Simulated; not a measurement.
# H_F in LiF (Fm-3m), charge 0, part 2 of 2

How does the lattice of LiF (Fm-3m) respond to H_F at charge 0, and which states lie at the filling edge? The model is a cell of 54 host atoms with 1 F taken out and 1 H put in.

Plane-wave PAW DFT, PBEsol and HSE06; relaxation and single points of a defect supercell.

So far. Step 3 (Geometry, HSE06): The largest force component ends at 0.0265 eV/Å, within the tolerance of 0.03 eV/Å.

### Step 4. Single point on the relaxed structure

Level of this step: plane-wave PAW DFT, HSE06; single point of a supercell; PAW set soft_1.

Exact exchange opens the gap and lessens the self-interaction that spreads bound carriers; this run is a single point that starts from the saved hybrid relaxation. This run also reports how far each state near the gap is spread.

Contents of q0.hyb/input.yaml:

```yaml
crystal:
  checkpoint: "../q0.hrelax.run"
  host: checkpoint
basis:
  ecutwfc: 420
  xc_grid: 2
hamiltonian:
  xc: hse06
  pseudopotentials: { kind: paw, paw: { folder: soft_1 } }
kpoints:
  mp_grid: { grid: [1, 1, 1] }
scf:
  occupations: { method: fixed }
  max_iter: 80
output:
  forces: true
  charged_corrections:
    epsilon: 2.09
    static_epsilon: 9.46
    defect_position: [0.5, 0.5, 0.5]
  eigenvalues: true
  eigenstates: { localisation: true }
  populations: true
checkpoint:
  read: "../q0.hrelax.run"
  write: "../q0.hyb.run"
  compress: false
  write_wavefunctions: false
  write_every: 100000
```

Command:

```
dft run input.yaml --threads 4 --pin off --max-ram 14131MiB --backend cpu --events-out ev --progress --plain --runs-dir out
```

Numbers of over 12 decimals in the logs are rounded to 6 here.

The program printed:

```text
[...]
Crystal: 54 atoms, lattice volume = 434.138 Å³
Basis set: ecut = 420 eV, 8441 PW (Γ), exchange–correlation on 120×120×120 points (8 copies of the dense FFT grid, shifted against one another)
Bands: 186, of which v1, the nominal top of the filled ones, is band 132 counted from 1 (131 counted from 0)
Symmetry: 1 space group operations
[...]
k-points: 1
[...]
Stability of the state it starts from, as read at its close in the unpolarized treatment: not read, because the functional holds exact exchange (a hybrid, or Hartree-Fock), whose exchange loop this test does not read (fock_operator)
[...]
Frozen-core exchange: fock
[...]
SCF iter   2: F=-26640.200348 eV  HF=-26640.200348 eV  |F-HF|=1.46e-10  |Δ(HF+E_count)|=  5.97e-10  Δρ=3.96e-7  dr2=3.67e-10  ethr=3.99e-12 (applied; sched 1.00e-12)  ⟨swp⟩=3.0  Hψ=411  notcnv=0
SCF 1 converged in 2 iterations: F = -26640.200348 eV  dr2 = 3.67e-10
[...]
atom  33  Li     0.00094277    -0.02016286     0.00621398
  [... 1 atom left out ...]
  atom  35  Li     0.02037059    -0.00142898     0.00216390
  [... 9 atoms left out ...]
  atom  45  Li    -0.02361864     0.00289004    -0.00316120
  [... 1 atom left out ...]
  atom  47  Li    -0.00328198     0.02650628    -0.00003371
  [... 3 atoms left out ...]
  atom  51  Li    -0.00252395    -0.00064929     0.02650890
  [... 3 atoms left out ...]
  max |Σ_I F_I| component: 1.85e-5 eV/Å
--- Band table (eV) ---
[...]
--- Löwdin populations: 54 sites ---
  site symbol       q [e]
     0     Li      2.2098
     1      F      7.7429
  [... 7 atoms left out ...]
     9      F      7.7435
  [... 1 atom left out ...]
    11      F      7.7435
  [... 3 atoms left out ...]
    15      F      7.7435
  [... 11 atoms left out ...]
    27      H      1.5831
    28     Li      2.2336
  [... 3 atoms left out ...]
    32     Li      2.2336
  [... 1 atom left out ...]
    34     Li      2.2336
  [... 9 atoms left out ...]
    44     Li      2.2336
  [... 1 atom left out ...]
    46     Li      2.2337
  [... 3 atoms left out ...]
    50     Li      2.2337
  [... 3 atoms left out ...]
  spilling = 0.004951 (of n_electrons = 264.000000)
[key lines of the parts left out:]
Free energy (F): -26640.200348 eV
Fermi energy:    1.919606 eV
```

Wall time 22 s (4 threads of Arm Neoverse V1, shared host); peak memory 0.94 GiB.

The column dr2 measures how far the density is from self-consistency, as an energy; F and HF (Harris–Foulkes) agree once it is small.

Under HSE06 at the zone centre alone the largest force component on this structure is 0.03 eV/Å.

From eigenstates.tsv, first k-point; energies on the run's zero. The participation number counts the atoms that a state is spread over, of 54; bands count from 0.

```csv
spin,band,energy (eV),occupation,participation,largest share on,share
both,126,-0.953,2.00,14.3,F4,0.13
both,127,-0.952,2.00,14.4,F20,0.13
both,128,-0.794,2.00,25.4,F50,0.05
both,129,-0.794,2.00,25.4,F42,0.05
both,130,-0.794,2.00,25.5,F50,0.05
both,131,1.920,2.00,2.1,H28,0.68
both,132,10.962,0.00,51.1,Li1,0.03
both,133,12.006,0.00,27.2,H28,0.10
both,134,12.007,0.00,27.3,H28,0.10
both,135,12.008,0.00,27.0,H28,0.10
both,136,12.406,0.00,33.9,F48,0.04
```

Under HSE06 at the zone centre alone, the highest filled state is spread over 2 of 54 atoms, and the lowest empty one, 9.04 eV above it, is spread over 51 of 54 atoms.

Valence electrons by atom (Löwdin), nearest atoms first, with the excess over far atoms of the same element, which can also hold differences between inequivalent host sites (the log counts sites from 0):

```csv
atom,distance from the centre (Å),electrons,excess
H28,0.01,1.583,-
Li29,2.01,2.234,0.025
Li35,2.01,2.234,0.025
Li33,2.01,2.234,0.025
Li47,2.01,2.234,0.025
Li51,2.02,2.234,0.025
Li45,2.02,2.234,0.025
F12,2.83,7.743,0.000
```

### Step 5. Single point on the relaxed structure

Exact exchange opens the gap and lessens the self-interaction that spreads bound carriers; this run is a single point that starts from the saved hybrid relaxation.

The sampling is now one point at (¼, ¼, ¼).

q0.hybq/input.yaml, as its differences from q0.hyb/input.yaml of step 4:

```diff
@@ -10,3 +10,3 @@
 kpoints:
-  mp_grid: { grid: [1, 1, 1] }
+  mp_grid: { grid: [1, 1, 1], shift: [0.25, 0.25, 0.25] }
 scf:
@@ -21,7 +21,5 @@
   eigenvalues: true
-  eigenstates: { localisation: true }
-  populations: true
 checkpoint:
   read: "../q0.hrelax.run"
-  write: "../q0.hyb.run"
+  write: "../q0.hybq.run"
   compress: false
```

The program printed:

```text
[...]
Warning: kpoints.mp_grid.shift: disabling space-group detection — at a shift other than 0 and half a step a hybrid functional's run that is held to the crystal's symmetry can end above its lowest state, and by default nothing tells of it, so the full k-mesh [...]
[...]
Crystal: 54 atoms, lattice volume = 434.138 Å³
Basis set: ecut = 420 eV, 8441 PW (Γ), exchange–correlation on 120×120×120 points (8 copies of the dense FFT grid, shifted against one another)
Bands: 186, of which v1, the nominal top of the filled ones, is band 132 counted from 1 (131 counted from 0)
Symmetry: 1 space group operations
k-points: 1
[...]
SCF iter   4: F=-26641.472299 eV  HF=-26641.472556 eV  |F-HF|=2.57e-4  |Δ(HF+E_count)|=   1.41e-3  Δρ=6.33e-4  dr2=8.91e-4  ethr=3.09e-6  ⟨swp⟩=3.0  Hψ=413  notcnv=0
SCF 1 stopped early in 4 iterations: F = -26641.472299 eV  dr2 = 8.91e-4
[...]
Frozen-core exchange: fock
[...]
E sigma→0 (E₀):  -26640.368689 eV
Fermi energy:    1.977711 eV
[...]
--- Forces (eV/Å), atoms counted from 1 ---
  atom   1  Li     0.00082709     0.00187340    -0.00222036
  atom   2  F      0.00351310     0.00004102    -0.00099125
  [... 7 atoms left out ...]
  atom  10  F      0.00319600     0.01223077     0.00761164
  [... 1 atom left out ...]
  atom  12  F     -0.00600659    -0.00152311     0.01041156
  [... 3 atoms left out ...]
  atom  16  F     -0.01220120     0.00821909    -0.00371335
  [... 11 atoms left out ...]
  atom  28  H     -0.00327460     0.00170046     0.00101125
  atom  29  Li    -0.00434300    -0.00610263    -0.00975900
  [... 3 atoms left out ...]
  atom  33  Li    -0.00247046    -0.00977494     0.00279539
  [... 1 atom left out ...]
  atom  35  Li     0.00997711     0.00198827     0.00558922
  [... 9 atoms left out ...]
  atom  45  Li    -0.01323519    -0.00052887    -0.00658895
  [... 1 atom left out ...]
  atom  47  Li     0.00012837     0.01609764     0.00341104
  [... 3 atoms left out ...]
  atom  51  Li     0.00087990     0.00279834     0.01609258
  [... 3 atoms left out ...]
  max |Σ_I F_I| component: 2.25e-5 eV/Å
--- Band table (eV) ---
[...]
[key lines of the parts left out:]
Free energy (F): -26640.368689 eV
```

Elapsed: 67 s, on 4 threads; peak memory 1.1 GiB.

Under HSE06 at one point at (¼, ¼, ¼) the largest force component on this structure is 0.02 eV/Å. Filled and empty levels lie 9.13 eV apart, against 7.25 eV under PBEsol at the same k-points.

From the caveats of place-levels on the HSE06 run of this state at one point at (¼, ¼, ¼), each cut to its opening words:

- charge 0: its alignment with the host at atomic sites is doubtful: the cell is too small to show whether the defect's potential has decayed: take a larger one

### Step 6. Summary of results

| Property | Result |
| --- | --- |
| charge | 0 |
| total moment | none, the run has no spin polarisation |
| energy gained in the first finished relaxation of this state as set up | 0.29 eV, from the randomly displaced start |
| largest displacement from the ideal sites (PBEsol) | 0.01 Å |
| neighbours of H28 (PBEsol) | Li 2.01, Li 2.01, Li 2.01, Li 2.01, Li 2.01, Li 2.01 Å |
| move of H28 off its site | 0.00 Å |
| highest filled state at the first k-point | spread over 2 of 54 atoms |
| lowest empty state at the first k-point | 9.04 eV above it, spread over 51 of 54 atoms |

What this shows: At charge 0 the cell relaxes by 0.29 eV from its start (a figure that depends in part on that start) in its first finished relaxation; after the last one (PBEsol) atoms stand up to 0.01 Å from the ideal sites; at the first k-point the highest filled state is spread over 2 of 54 atoms and the lowest empty one lies 9.04 eV above it. place-levels (HSE06) holds charge 0 at 0 μB, and puts (+1/0) at 3.33 eV and (0/−1) at 11.63 eV (with band filling) above the valence top, with a gap of 11.55 eV. The energy fell by 0.291 eV from the randomly displaced start; against the sites as typed, Li35 ends farthest off, by 0.01 Å, once the mean shift is taken out. The forces under HSE06 were under the tolerance (0.03 eV/Å) from the start, so no atom moved. What this leaves open: one k-point off the zone centre stands for the whole zone; the images are only 8.5 Å apart.

[Logs are printed without paths, hosts, clocks, repeated set-up lines and the standing remarks that a program may print on its own settings, such as how far it seeks lower states.]

[Hosts, paths, dates, database ids (printed as entryN), source tags and the programs' standing remarks are cut or masked in the printed files.]

[A defect's name tells the site on which it was built; relaxed atoms can leave that site.]

[For some hosts the program warned that the k-mesh of the response run may be too coarse for force constants and the static dielectric constant; such warnings are not shown here.]
